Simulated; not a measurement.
# Charge state +2 of V_N in AlN (F-43m), part 2 of 2

Wanted: the geometry of V_N at charge +2 in AlN (F-43m), and the states that it brings. We take a cell of 54 host atoms with 1 N taken out.

Plane-wave PAW DFT, r2SCAN; relaxation and single points of a defect supercell at fixed charge in a uniform background.

So far: Set-up; Relaxing the atoms, r2SCAN.

**3. Single point on the relaxed structure**

Level of this step: plane-wave PAW DFT, r2SCAN; single point of a charged defect supercell on the structure relaxed with r2SCAN; PAW set soft_1.

Defect states can disperse in a cell of this size, so the energy is taken again at a 2×2×2 shifted mesh, on the relaxed structure. This run also reports how far each state near the gap is spread, and the spin density at the nuclei.

The sampling is now a 2×2×2 shifted mesh.

File qp2_M1.point/input.yaml:

```yaml
crystal:
  checkpoint: "../qp2_M1.relax.run"
  host: checkpoint
total_charge: 2
basis:
  ecutwfc: 500
  xc_grid: 2
hamiltonian:
  xc: r2scan
  pseudopotentials: { kind: paw, paw: { folder: soft_1 } }
kpoints:
  mp_grid: { grid: [2, 2, 2], shift: [0.5, 0.5, 0.5] }
magnetization:
  spin_polarized: true
  initial_magnetization: 1
  spin_locking: { lock_magnetization: hard }
scf:
  occupations: { method: fermi_dirac, width: 0.01 }
  max_iter: 80
output:
  forces: true
  eigenvalues: true
  charged_corrections:
    epsilon: 4.64
    static_epsilon: 8.51
    defect_position: [0.416667, 0.416667, 0.416667]
  eigenstates: { localisation: true }
  populations: true
  efg: {}
checkpoint:
  read: "../qp2_M1.relax.run"
  write: "../qp2_M1.point.run"
  compress: false
  write_wavefunctions: false
  write_every: 100000
```

Started as:

```
> dft run input.yaml --threads 4 --pin off --max-ram 7536MiB --backend cpu --events-out ev --progress --plain --runs-dir out
```

Numbers of over 12 decimals in the logs are rounded to 6 here.

Log:

```text
[...]
crystal.checkpoint: the structure is that of <dir>, a `relax` run, at its step 7: its result, under r2scan at a charge of 2 e; 53 atoms read, 0 with a starting moment; crystal.structure_sha256 for this input is
[...]
Crystal: 53 atoms, lattice volume = 588.824 Å³
Basis set: ecut = 500 eV, 15065 PW (Γ), exchange–correlation on 144×144×144 points (8 copies of the dense FFT grid, shifted against one another)
Bands: 158, of which v1, the nominal top of the filled ones, is band 105 counted from 1 (104 counted from 0)
Symmetry: 1 space group operations
[...]
k-points: 4 of 8 (time reversal used)
[...]
Stability of the state it starts from, as read at its close in the collinear treatment: not read, because the mixer in use, unlike msr1, does not test its closes by its own steps (another_mixer); its run was given moments
Starting moments: Σ|m| = 1 μB on 53 of 53 sites; this step starts from the density that it was given
[...]
SCF iter  11: F=-24693.387446 eV  HF=-24693.387446 eV  |F-HF|=3.35e-10  |Δ(HF+E_count)|=   5.42e-9  Δρ=2.80e-7 (↑2.66e-7 ↓2.80e-7)  dr2=1.11e-9  dr2_τ=1.14e-11  dr2_m=9.27e-11  M=1.000 μB ∫|m|=1.087 μB  ethr=6.33e-12  ⟨swp⟩=2.6  Hψ=2137  notcnv=0
SCF 1 converged in 11 iterations: F = -24693.387446 eV  dr2 = 1.11e-9
[...]
this state was not tested for a lower state beside it, because the mixer in use, unlike msr1, does not test its closes by its own steps (another_mixer; see scf.mixing.algorithm and scf.lower_state_search)
SCF converged after 11 iterations
Magnetization: 1.0000 μB (105.0000 up, 104.0000 down)
Absolute magnetization: 1.0901 μB (∫|ρ↑−ρ↓|, with the PAW one-centre terms)
[...]
Per-site moments (μB) at R_I (Å): [(-2.366244559496939e-5, 0.790563), (0.000398673, 0.788861), (0.00155247, 0.788903), [... 50 left out ...]
Free energy (F): -24693.387446 eV
[...]
Internal energy: -24693.387446 eV  (E = F + TS)
E sigma→0 (E₀):  -24693.387446 eV
Fermi energy:    7.466820 (↑ 8.584075, ↓ 7.052396) eV
[...]
--- Forces (eV/Å), atoms counted from 1 ---
  atom   1  Al     0.03032029     0.03340130     0.03330461
  atom   2  N     -0.03683590    -0.03739204    -0.03652737
  [... 19 atoms left out ...]
  atom  22  N     -0.04947005     0.02292168    -0.04983326
  [... 1 atom left out ...]
  atom  24  N     -0.01515471    -0.03521973    -0.02157785
  [... 2 atoms left out ...]
  atom  27  Al     0.05599341     0.05773504     0.05433411
  atom  28  Al     0.00523524     0.00508680     0.03540009
  atom  29  N     -0.05719759    -0.05390883    -0.02156321
  [... 2 atoms left out ...]
  atom  32  Al     0.00365817     0.04000552     0.00216272
  [... 6 atoms left out ...]
  atom  39  N     -0.02429886    -0.03239036    -0.01930380
  [... 3 atoms left out ...]
  atom  43  N     -0.02217234    -0.01569080    -0.03298895
  atom  44  Al     0.04068825     0.00328317     0.00555829
  atom  45  N     -0.02357060    -0.05267808    -0.05257697
  [... 8 atoms left out ...]
  max |Σ_I F_I| component: 1.94e-2 eV/Å
--- PAW observables at the nuclei: V_zz in 10²¹ V/m², potentials from the cell's mean, atoms counted from 1 ---
  [... 42 lines on atoms farther from the defect left out ...]
  atom  22  N  V_zz =    +0.812425   η = 0.9478   by run symmetry: allowed
            electrostatic potential = -515.479584 V   contact ρ = 1411.357946 e/Å³   contact ρ_s (e/Å³): all electrons +0.083760, valence +0.110113
  [... 2 lines on atoms farther from the defect left out ...]
  atom  24  N  V_zz =    +0.794533   η = 0.9599   by run symmetry: allowed
[...]
atom  27  Al V_zz =    +7.631527   η = 0.0010   by run symmetry: allowed
[...]
atom  28  Al V_zz =    +7.460423   η = 0.0187   by run symmetry: allowed
[...]
atom  29  N  V_zz =    +0.813633   η = 0.9578   by run symmetry: allowed
[...]
atom  32  Al V_zz =    +7.470530   η = 0.0193   by run symmetry: allowed
[...]
atom  39  N  V_zz =    +0.793320   η = 0.9623   by run symmetry: allowed
[...]
atom  43  N  V_zz =    +0.794428   η = 0.9601   by run symmetry: allowed
[...]
atom  44  Al V_zz =    +7.469495   η = 0.0195   by run symmetry: allowed
[...]
atom  45  N  V_zz =    +0.813493   η = 0.9614   by run symmetry: allowed
[...]
--- Charged-cell corrections in eV (Makov–Payne, q = +2.000 e, ε = 4.640 of the electrons, 8.510 with the ions) ---
[...]
E_corr1          = +2.138824  (monopole, q²α_M/2εL)
  F Makov-Payne    = n/a  (the rows are of the electrons' constant alone; dft place-levels tells what screens the charge)
[...]
--- Band table (eV; the first three rows and the last of 8) ---
[...]
[... further k-points left out ...]
--- Löwdin populations: 53 sites ---
  site symbol       q [e]    m [muB]
     0     Al      1.8834    -0.0000
     1      N      6.0081     0.0004
  [... 19 atoms left out ...]
    21      N      6.0079     0.0252
  [... 1 atom left out ...]
    23      N      6.0072     0.0263
  [... 2 atoms left out ...]
    26     Al      1.9443     0.1530
    27     Al      1.9508     0.1608
    28      N      6.0075     0.0258
  [... 2 atoms left out ...]
    31     Al      1.9504     0.1602
  [... 6 atoms left out ...]
    38      N      6.0072     0.0263
  [... 3 atoms left out ...]
    42      N      6.0072     0.0263
    43     Al      1.9505     0.1603
    44      N      6.0075     0.0259
  [... 8 atoms left out ...]
  spilling = 0.007878 (of n_electrons = 209.000000)
```

Run time: 1.9 min. Hardware: 4 threads of Arm Neoverse V1, shared host; peak memory 3 GiB; 7.1 min of CPU time.

Reading the cycles: dr2 is the Hartree energy of the density residual (eV), the measure of convergence; HF is the Harris–Foulkes estimate of the energy, which meets the free energy F at convergence.

Under r2SCAN at a 2×2×2 shifted mesh the largest force component on this structure is 0.06 eV/Å.

From eigenstates.tsv, first k-point; energies on the run's zero. The participation number counts the atoms that a state is spread over, of 53; bands count from 0.

```
spin  band  energy (eV)  occupation  participation  largest share on  share
down    98        5.739        1.00           26.5               N47   0.07
down    99        5.740        1.00           30.2                N6   0.05
down   100        5.825        1.00           28.2                N4   0.06
down   101        5.825        1.00           28.3                N8   0.06
down   102        6.070        1.00           23.5               N35   0.07
down   103        6.071        1.00           23.5               N37   0.07
down   104        8.027        0.00           10.3              Al28   0.15
down   105       10.838        0.00           40.0              Al27   0.07
down   106       10.943        0.00           25.8              Al27   0.12
down   107       11.130        0.00           43.4              Al32   0.05
down   108       11.130        0.00           43.4               Al7   0.05
  up    99        5.728        1.00           25.8               N14   0.07
  up   100        5.816        1.00           27.3                N4   0.06
  up   101        5.816        1.00           27.3                N8   0.06
  up   102        6.065        1.00           23.2               N35   0.07
  up   103        6.065        1.00           23.1               N37   0.07
  up   104        6.550        1.00           11.7              Al28   0.14
  up   105       10.549        0.00           13.0              Al27   0.22
  up   106       10.848        0.00           44.0              Al27   0.04
  up   107       10.988        0.00           11.3              Al28   0.22
  up   108       10.989        0.00           11.3              Al44   0.20
  up   109       11.142        0.00           41.5              Al32   0.06
```

Under r2SCAN at the first k-point of a 2×2×2 shifted mesh, the highest filled state is spin up, spread over 12 of 53 atoms, and the lowest empty one, 1.48 eV above it, is spin down, spread over 10 of 53 atoms.

Löwdin populations of the atoms near the centre, and their excess over far atoms of the same element, which can also hold differences between inequivalent host sites (the log counts sites from 0):

```
atom  distance from the centre (Å)  electrons  excess
Al44                          2.16      1.950   0.063
Al28                          2.16      1.951   0.064
Al32                          2.17      1.950   0.063
Al27                          2.18      1.944   0.057
 N39                          3.13      6.007  -0.007
 N45                          3.13      6.007  -0.007
 N24                          3.13      6.007  -0.007
 N29                          3.13      6.008  -0.007
```

The atoms' spheres hold 0.29 of the 1 μB, none over 0.03 μB.

Isotropic hyperfine couplings from the contact spin densities (Fermi contact term with core polarisation, no dipolar part), the largest:

```
atom  isotope  distance from the centre (Å)  contact spin density (e/Å³)  A (MHz)
Al28     27Al                          2.16                        0.187     32.2
Al44     27Al                          2.16                        0.185     31.9
Al32     27Al                          2.17                        0.184     31.8
Al27     27Al                          2.18                        0.169     29.2
Al21     27Al                          4.83                       0.0636     11.0
Al25     27Al                          4.83                       0.0636     11.0
 Al9     27Al                          4.83                       0.0636     11.0
 Al3     27Al                          4.83                       0.0585     10.1
Al19     27Al                          4.83                       0.0584     10.1
 Al7     27Al                          4.83                       0.0584     10.1
```

From the caveats of place-levels on the r2SCAN run of this state at a 2×2×2 shifted mesh, each cut to its opening words:

- charge +2 (1 μB): it parts from the run at its places by a charge that spreads by about 1.5 Å along one vector (1.3 Å or more is wide), by its potential at epsilon 4.64, taken [...]
- charge +2 (1 μB): its alignment with the host at atomic sites is doubtful: the mean over the far sites moves by -0.2405 eV from their farther parts to their nearer, more than [...]
- charge +2 (1 μB): flagged: stability check not made

**4. Results**

- charge: +2
- total moment: 1.00 μB, locked in the input
- energy gained in the first finished relaxation of this state as set up: 2.59 eV, from the randomly displaced start
- largest displacement from the ideal sites: 0.25 Å
- atoms nearest to the centre: Al 2.16, Al 2.16, Al 2.17, Al 2.18, N 3.13, N 3.13, N 3.13, N 3.13, N 3.13, N 3.14, N 3.14, N 3.14, N 3.14, N 3.14 Å
- correction by place-levels, image charge and alignment (r2SCAN): 0.75 eV
- highest filled state at the first k-point: spin up, spread over 12 of 53 atoms
- lowest empty state at the first k-point: 1.48 eV above it, spin down, spread over 10 of 53 atoms
- largest contact hyperfine coupling: 32 MHz (27Al, Al28)

At charge +2 the cell relaxes by 2.59 eV from its start (a figure that depends in part on that start) in its first finished relaxation; after the last one (r2SCAN) atoms stand up to 0.25 Å from the ideal sites; at the first k-point the highest filled state is spread over 12 of 53 atoms and the lowest empty one lies 1.48 eV above it. place-levels (r2SCAN) holds charge +2 at 1 μB, and puts (+3/+2) at -0.01 eV and (+2/+1) at 0.58 eV above the valence top, with a gap of 3.88 eV. The energy fell by 2.586 eV from the randomly displaced start; against the sites as typed, Al27 ends farthest off, by 0.25 Å, once the mean shift is taken out. Against a neutral run at the same places, place-levels reads the difference in charge as wide (1.51 Å where it is widest against the cell, wide from 1.33 Å); the carrier so read can be that of either run. Keep in mind: r2SCAN makes the gap too small and tends to spread out bound carriers.

[Logs are printed without paths, hosts, clocks, repeated set-up lines and the standing remarks that a program may print on its own settings, such as how far it seeks lower states.]

[Hosts, paths, dates, database ids (printed as entryN), source tags and the programs' standing remarks are cut or masked in the printed files.]

[A defect's name tells the site on which it was built; relaxed atoms can leave that site.]

[For some hosts the program warned that the k-mesh of the response run may be too coarse for force constants and the static dielectric constant; such warnings are not shown here.]
